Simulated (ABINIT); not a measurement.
## Quasiparticle gap of WSe2 (P6_3/mmc) in ABINIT

How does a plane-wave GW calculation on WSe2 (P6_3/mmc) run from the first input to the gap?

Calculated with ABINIT 10.8.3; PBE and many-body steps on it, plane waves.

The database entry behind the starting cell differs from later determinations by our own check (a about 0.2 % long), so it need not match the best structure at ambient conditions.

### 1. The starting structure

It takes space group P6_3/mmc (No. 194, hexagonal). The conventional cell has a = 3.290 Å, b = 3.290 Å, c = 12.970 Å, α = 90.00°, β = 90.00°, γ = 120.00°. Nearest to W lie 6 Se at 2.53 Å. Nearest to Se lie 3 W at 2.53 Å. Farther neighbours and most contacts between anions are not listed.

The cell and positions come from the Crystallography Open Database and are kept as given unless a step says otherwise. Spin-orbit coupling is left out unless a step names it.

### 2. Ground state

This step: ABINIT 10.8.3; DFT, PBE, plane waves, norm-conserving pseudopotentials.

The ground-state density comes first.

run.abi

```
acell 3*1.0 Angstrom
rprim 
  3.290000000028 -0.000000000007 0.000000000000
  -1.645000000008 2.849223578479 0.000000000000
  0.000000000000 0.000000000000 12.970000000000
ntypat 2
znucl 74 34
natom 6
typat 1 1 2 2 2 2
xred 
  0.333333333333 0.666666666667 0.250000000000
  0.666666666667 0.333333333333 0.750000000000
  0.333333333333 0.666666666667 0.621000000000
  0.666666666667 0.333333333333 0.121000000000
  0.333333333333 0.666666666667 0.879000000000
  0.666666666667 0.333333333333 0.379000000000
pp_dirpath "pseudos"
pseudos "W.upf, Se.upf"
ecut 58
ngkpt 6 6 2
nshiftk 1
shiftk 0 0 0
kptopt 1
chksymbreak 0
nband 69
occopt 1
tolvrs 1e-08
nstep 60
prtwf 0
optforces 0
optstress 0
indata_prefix "in"
outdata_prefix "out"
tmpdata_prefix "tmp"
```

The run is started by

```
$ OMP_NUM_THREADS=1 mpirun -n 4 abinit run.abi > log
```

Numbers of over 12 decimals in the logs are rounded to 6 here.

What it wrote:

```text
.Version 10.8.3 of ABINIT. v10.8.2 released Aug 2026.

 Symmetries : space group P6_3/m m c (#194); Bravais hP (primitive hexag.)
================================================================================
 Values of the parameters that define the memory need of the present run
     intxc =       0    ionmov =       0      iscf =       7    lmnmax =       8
     lnmax =       8     mgfft =     180  mpssoang =       4    mqgrid =    8403
     natom =       6  nloc_mem =       1    nspden =       1   nspinor =       1
    nsppol =       1      nsym =      24    n1xccc =    2501    ntypat =       2
    occopt =       1   xclevel =       2
-    mband =          69        mffmem =           1         mkmem =           4
       mpw =       17347          nfft =      364500          nkpt =          14
================================================================================
  Rough estimation (10% accuracy) of disk space for files :
================================================================================

--------------------------------------------------------------------------------
------------- Echo of variables that govern the present computation ------------
--------------------------------------------------------------------------------
 -outvars: echo values of preprocessed input variables --------
            acell      1.8897261259E+00  1.8897261259E+00  1.8897261259E+00 Bohr

      chksymbreak           0
             ecut      5.80000000E+01 Hartree
-          fftalg         312

              ixc     -101130
              kpt      0.00000000E+00  0.00000000E+00  0.00000000E+00
                       1.66666667E-01  0.00000000E+00  0.00000000E+00
                       3.33333333E-01  0.00000000E+00  0.00000000E+00
                       5.00000000E-01  0.00000000E+00  0.00000000E+00
                       1.66666667E-01  1.66666667E-01  0.00000000E+00
                       3.33333333E-01  1.66666667E-01  0.00000000E+00
                       3.33333333E-01  3.33333333E-01  0.00000000E+00
                       0.00000000E+00  0.00000000E+00  5.00000000E-01
                       1.66666667E-01  0.00000000E+00  5.00000000E-01
                       3.33333333E-01  0.00000000E+00  5.00000000E-01
                       5.00000000E-01  0.00000000E+00  5.00000000E-01
[...]
kptrlatt        6    0    0      0    6    0      0    0    2
          kptrlen      3.73031937E+01
P           mkmem           4
            natom           6
            nband          69
            ngfft          45      45     180
             nkpt          14
            nstep          60
             nsym          24
           ntypat           2
              occ      2.000000  2.000000  2.000000  2.000000  2.000000  2.000000
                       2.000000  2.000000  2.000000  2.000000  2.000000  2.000000
                       2.000000  2.000000  2.000000  2.000000  2.000000  2.000000
                       2.000000  2.000000  2.000000  2.000000  2.000000  2.000000
                       2.000000  2.000000  2.000000  2.000000  2.000000  2.000000
                       2.000000  2.000000  2.000000  2.000000  2.000000  2.000000
                       2.000000  2.000000  2.000000  2.000000  2.000000  2.000000
                       2.000000  2.000000  2.000000  2.000000  2.000000  2.000000
                       2.000000  2.000000  2.000000  2.000000  2.000000  2.000000
                       2.000000  2.000000  2.000000  2.000000  2.000000  2.000000
                       2.000000  2.000000  0.000000  0.000000  0.000000  0.000000
[...]
optforces           0
        optstress           0
            prtwf           0
            rprim      3.2900000000E+00 -7.0000000000E-12  0.0000000000E+00
[...]
spgroup         194

           tolvrs      1.00000000E-08

             xred      3.3333333333E-01  6.6666666667E-01  2.5000000000E-01
[...]
znucl       74.00000   34.00000

================================================================================

 chkinp: Checking input parameters for consistency.

================================================================================
== DATASET  1 ==================================================================
-   mpi_nproc: 4, omp_nthreads: 1 (-1 if OMP is not activated)

--- !DatasetInfo
iteration_state: {dtset: 1, }
dimensions: {natom: 6, nkpt: 14, mband: 69, nsppol: 1, nspinor: 1, nspden: 1, mpw: 17347, }
cutoff_energies: {ecut:  58.0, pawecutdg:  -1.0, }
electrons: {nelect:   1.24000000E+02, charge:   0.00000000E+00, occopt:   1.00000000E+00, tsmear:   1.00000000E-02, }

 Real(R)+Recip(G) space primitive vectors, cartesian coordinates (Bohr,Bohr^-1):
 R(1)=  6.2171990  0.0000000  0.0000000  G(1)=  0.1608441  0.0928634  0.0000000
 R(2)= -3.1085995  5.3842522  0.0000000  G(2)=  0.0000000  0.1857268  0.0000000
 R(3)=  0.0000000  0.0000000 24.5097479  G(3)=  0.0000000  0.0000000  0.0408001
 Unit cell volume ucvol=  8.2046301E+02 bohr^3
 Angles (23,13,12)=  9.00000000E+01  9.00000000E+01  1.20000000E+02 degrees

 getcut: wavevector=  0.0000  0.0000  0.0000  ngfft=  45  45 180
         ecut(hartree)=     58.000   => boxcut(ratio)=   2.06433

--- Pseudopotential description ------------------------------------------------
[...]
--- l  ekb(1:nproj) -->
[...]
pspatm: atomic psp has been read  and splines computed

- Se Generated using ONCVPSP code by D. R. Hamann
- 34.00000  24.00000  171031                  znucl, zion, pspdat
12 -101130 2 -1 1214                          pspcod,pspxc,lmax,lloc,mmax
     nproj     2     2     2     0
  pspatm : epsatm=   25.39064422
         --- l  ekb(1:nproj) -->
[...]
pspatm: atomic psp has been read  and splines computed

   1.54971935E+04                                ecore*ucvol(ha*bohr**3)
--------------------------------------------------------------------------------

_setup2: Arith. and geom. avg. npw (full set) are   17307.181   17307.168

================================================================================

--- !BeginCycle
iteration_state: {dtset: 1, }
solver: {iscf: 7, nstep: 60, nline: 4, wfoptalg: 0, }
tolerances: {tolvrs: 1.00E-08, }

     iter   Etot(hartree)      deltaE(h)  residm     vres2
 ETOT  1  -1496.3491171612    -1.496E+03 2.895E+00 8.091E+02
 ETOT  2  -1504.7322363773    -8.383E+00 4.312E-02 1.665E+03
 ETOT  3  -1504.8550623619    -1.228E-01 6.662E-02 4.677E+02
 ETOT  4  -1504.8631270722    -8.065E-03 4.072E-02 2.266E+02
 ETOT  5  -1504.8748602754    -1.173E-02 5.548E-03 8.238E+00
 ETOT  6  -1504.8754248780    -5.646E-04 8.120E-03 1.199E+00
 ETOT  7  -1504.8754485021    -2.362E-05 2.026E-03 3.856E-02
 ETOT  8  -1504.8754502186    -1.717E-06 1.292E-03 1.505E-03
 ETOT  9  -1504.8754503410    -1.224E-07 1.665E-03 1.180E-05
 ETOT 10  -1504.8754503418    -7.358E-10 4.759E-03 2.650E-06
 ETOT 11  -1504.8754503419    -1.469E-10 1.889E-03 4.529E-08
 ETOT 12  -1504.8754503418     1.176E-10 3.605E-03 7.446E-09

 At SCF step   12       vres2   =  7.45E-09 < tolvrs=  1.00E-08 =>converged.

--- !ResultsGS
iteration_state: {dtset: 1, }
comment   : Summary of ground state results
lattice_vectors:
- [  6.2171990,  -0.0000000,   0.0000000, ]
- [ -3.1085995,   5.3842522,   0.0000000, ]
- [  0.0000000,   0.0000000,  24.5097479, ]
lattice_lengths: [   6.21720,    6.21720,   24.50975, ]
lattice_angles: [ 90.000,  90.000, 120.000, ] # degrees, (23, 13, 12)
lattice_volume:   8.2046301E+02
convergence: {deltae:  1.176E-10, res2:  7.446E-09, residm:  3.605E-03, diffor:  0.000E+00, }
etotal    :  -1.50487545E+03
entropy   :   0.00000000E+00
fermie    :   3.61147283E-01
cartesian_stress_tensor: null
pressure_GPa: null
xred      :
- [  3.3333E-01,   6.6667E-01,   2.5000E-01,  W]
- [  6.6667E-01,   3.3333E-01,   7.5000E-01,  W]
- [  3.3333E-01,   6.6667E-01,   6.2100E-01, Se]
- [  6.6667E-01,   3.3333E-01,   1.2100E-01, Se]
- [  3.3333E-01,   6.6667E-01,   8.7900E-01, Se]
- [  6.6667E-01,   3.3333E-01,   3.7900E-01, Se]
cartesian_forces: null
force_length_stats: {min: null, max: null, mean: null, }

 Integrated electronic density in atomic spheres:
 ------------------------------------------------
 Atom  Sphere_radius  Integrated_density
[...]
================================================================================

 ----iterations are completed or convergence reached----

 Mean square residual over all n,k,spin=   66.756E-07; max=  36.048E-04
 reduced coordinates (array xred) for    6 atoms
[...]
0.666666666667      0.333333333333      0.750000000000
       0.333333333333      0.666666666667      0.621000000000
       0.666666666667      0.333333333333      0.121000000000
       0.333333333333      0.666666666667      0.879000000000
       0.666666666667      0.333333333333      0.379000000000
 rms dE/dt=  0.0000E+00; max dE/dt=  0.0000E+00; dE/dt below (all hartree)
    1       0.000000000000      0.000000000000      0.000000000000
    2       0.000000000000      0.000000000000      0.000000000000
    3       0.000000000000      0.000000000000      0.000000000000
    4       0.000000000000      0.000000000000      0.000000000000
    5       0.000000000000      0.000000000000      0.000000000000
    6       0.000000000000      0.000000000000      0.000000000000

 cartesian coordinates (angstrom) at end:
    1      4e-12     1.899482     3.242500
    2      1.645000     0.949741     9.727500
    3      4e-12     1.899482     8.054370
    4      1.645000     0.949741     1.569370
    5      4e-12     1.899482    11.400630
    6      1.645000     0.949741     4.915630
 length scales=  1.889726125908  1.889726125908  1.889726125908 bohr
              =  1.000000000000  1.000000000000  1.000000000000 angstroms
 prteigrs : about to open file out_EIG
 Fermi (or HOMO) energy (hartree) =   0.36115   Average Vxc (hartree)=  -0.41983
 Eigenvalues (hartree) for nkpt=  14  k points:
 kpt#   1, nband= 69, wtk=  0.01389, kpt=  0.0000  0.0000  0.0000 (reduced coord)
  -7.29039   -7.29039   -7.29039   -7.29039   -5.06693   -5.06693   -5.06693   -5.06693
  -5.06693   -5.06693   -5.06693   -5.06693   -5.06548   -5.06548   -5.06548   -5.06548
  -2.37091   -2.37091   -1.39916   -1.39916   -1.39916   -1.39916   -1.39914   -1.39914
  -1.39913   -1.39913   -1.39792   -1.39792   -1.39791   -1.39791   -1.39788   -1.39788
  -1.39787   -1.39787   -1.39745   -1.39744   -1.39737   -1.39736   -1.05694   -1.05694
  -1.05194   -1.05194   -1.05194   -1.05194   -0.20054   -0.19132   -0.15729   -0.14185
   0.09886    0.13946    0.22806    0.26311    0.26311    0.26375    0.26375    0.30412
   0.30412    0.30615    0.30615    0.32068    0.32183    0.36115    0.45820    0.45846
   0.46005    0.46121    0.46151    0.46584    0.46920
 prteigrs : prtvol=0 or 1, do not print more k-points.

--- !EnergyTerms
iteration_state     : {dtset: 1, }
comment             : Components of total free energy in Hartree
kinetic             :  6.25794027482691E+02
hartree             :  5.72117172781043E+02
xc                  : -1.48629641281263E+02
Ewald energy        : -7.08466026466593E+02
psp_core            :  1.88883512588344E+01
local_psp           : -1.54329264058837E+03
non_local_psp       : -3.21286693528143E+02
total_energy        : -1.50487545034180E+03
total_energy_eV     : -4.09497471313454E+04
band_energy         : -2.52458523383586E+02

== END DATASET(S) ==============================================================
================================================================================

 -outvars: echo values of variables after computation  --------
           etotal     -1.5048754503E+03
            nband          69
             nkpt          14
          spgroup         194
 [... the other variables as echoed above ...]

 Calculation completed.
```

Elapsed: 5.3 min, on 4 MPI ranks of Arm Neoverse V1, shared host; peak memory 0.85 GiB; 21 min of CPU time.

This step gave:

```
total energy               : -40949.7471 eV
gap                        : 0.9782 eV
k of the valence top       : 0, 0, 0
k of the conduction bottom : 0.1667, 0.1667, 0
least direct gap           : 1.524 eV
```

The gap is indirect, with the least direct gap 0.55 eV higher.

(Continued in part 2 of 3.)

[Paths, hosts, dates, memory and timing lines, banners, echoed tables and standing remarks are left out of the program output.]

[Logs are printed without paths, hosts, clocks, repeated set-up lines and the standing remarks that a program may print on its own settings, such as how far it seeks lower states.]

[Runs of the session that timed out or met a known fault of the program may be left out.]

[Hosts, paths, dates, database ids (printed as entryN), source tags and the programs' standing remarks are cut or masked in the printed files.]

[G0W0 gaps are taken among the corrected bands and points alone; a level outside them can change the order at an edge.]

[Where the unnamed code stands beside ABINIT at settings called matched, ABINIT's density can come from a denser mesh and the files from another edition; pairs whose starting gaps differed by over 0.03 eV were left out, so agreement reads better than it is.]
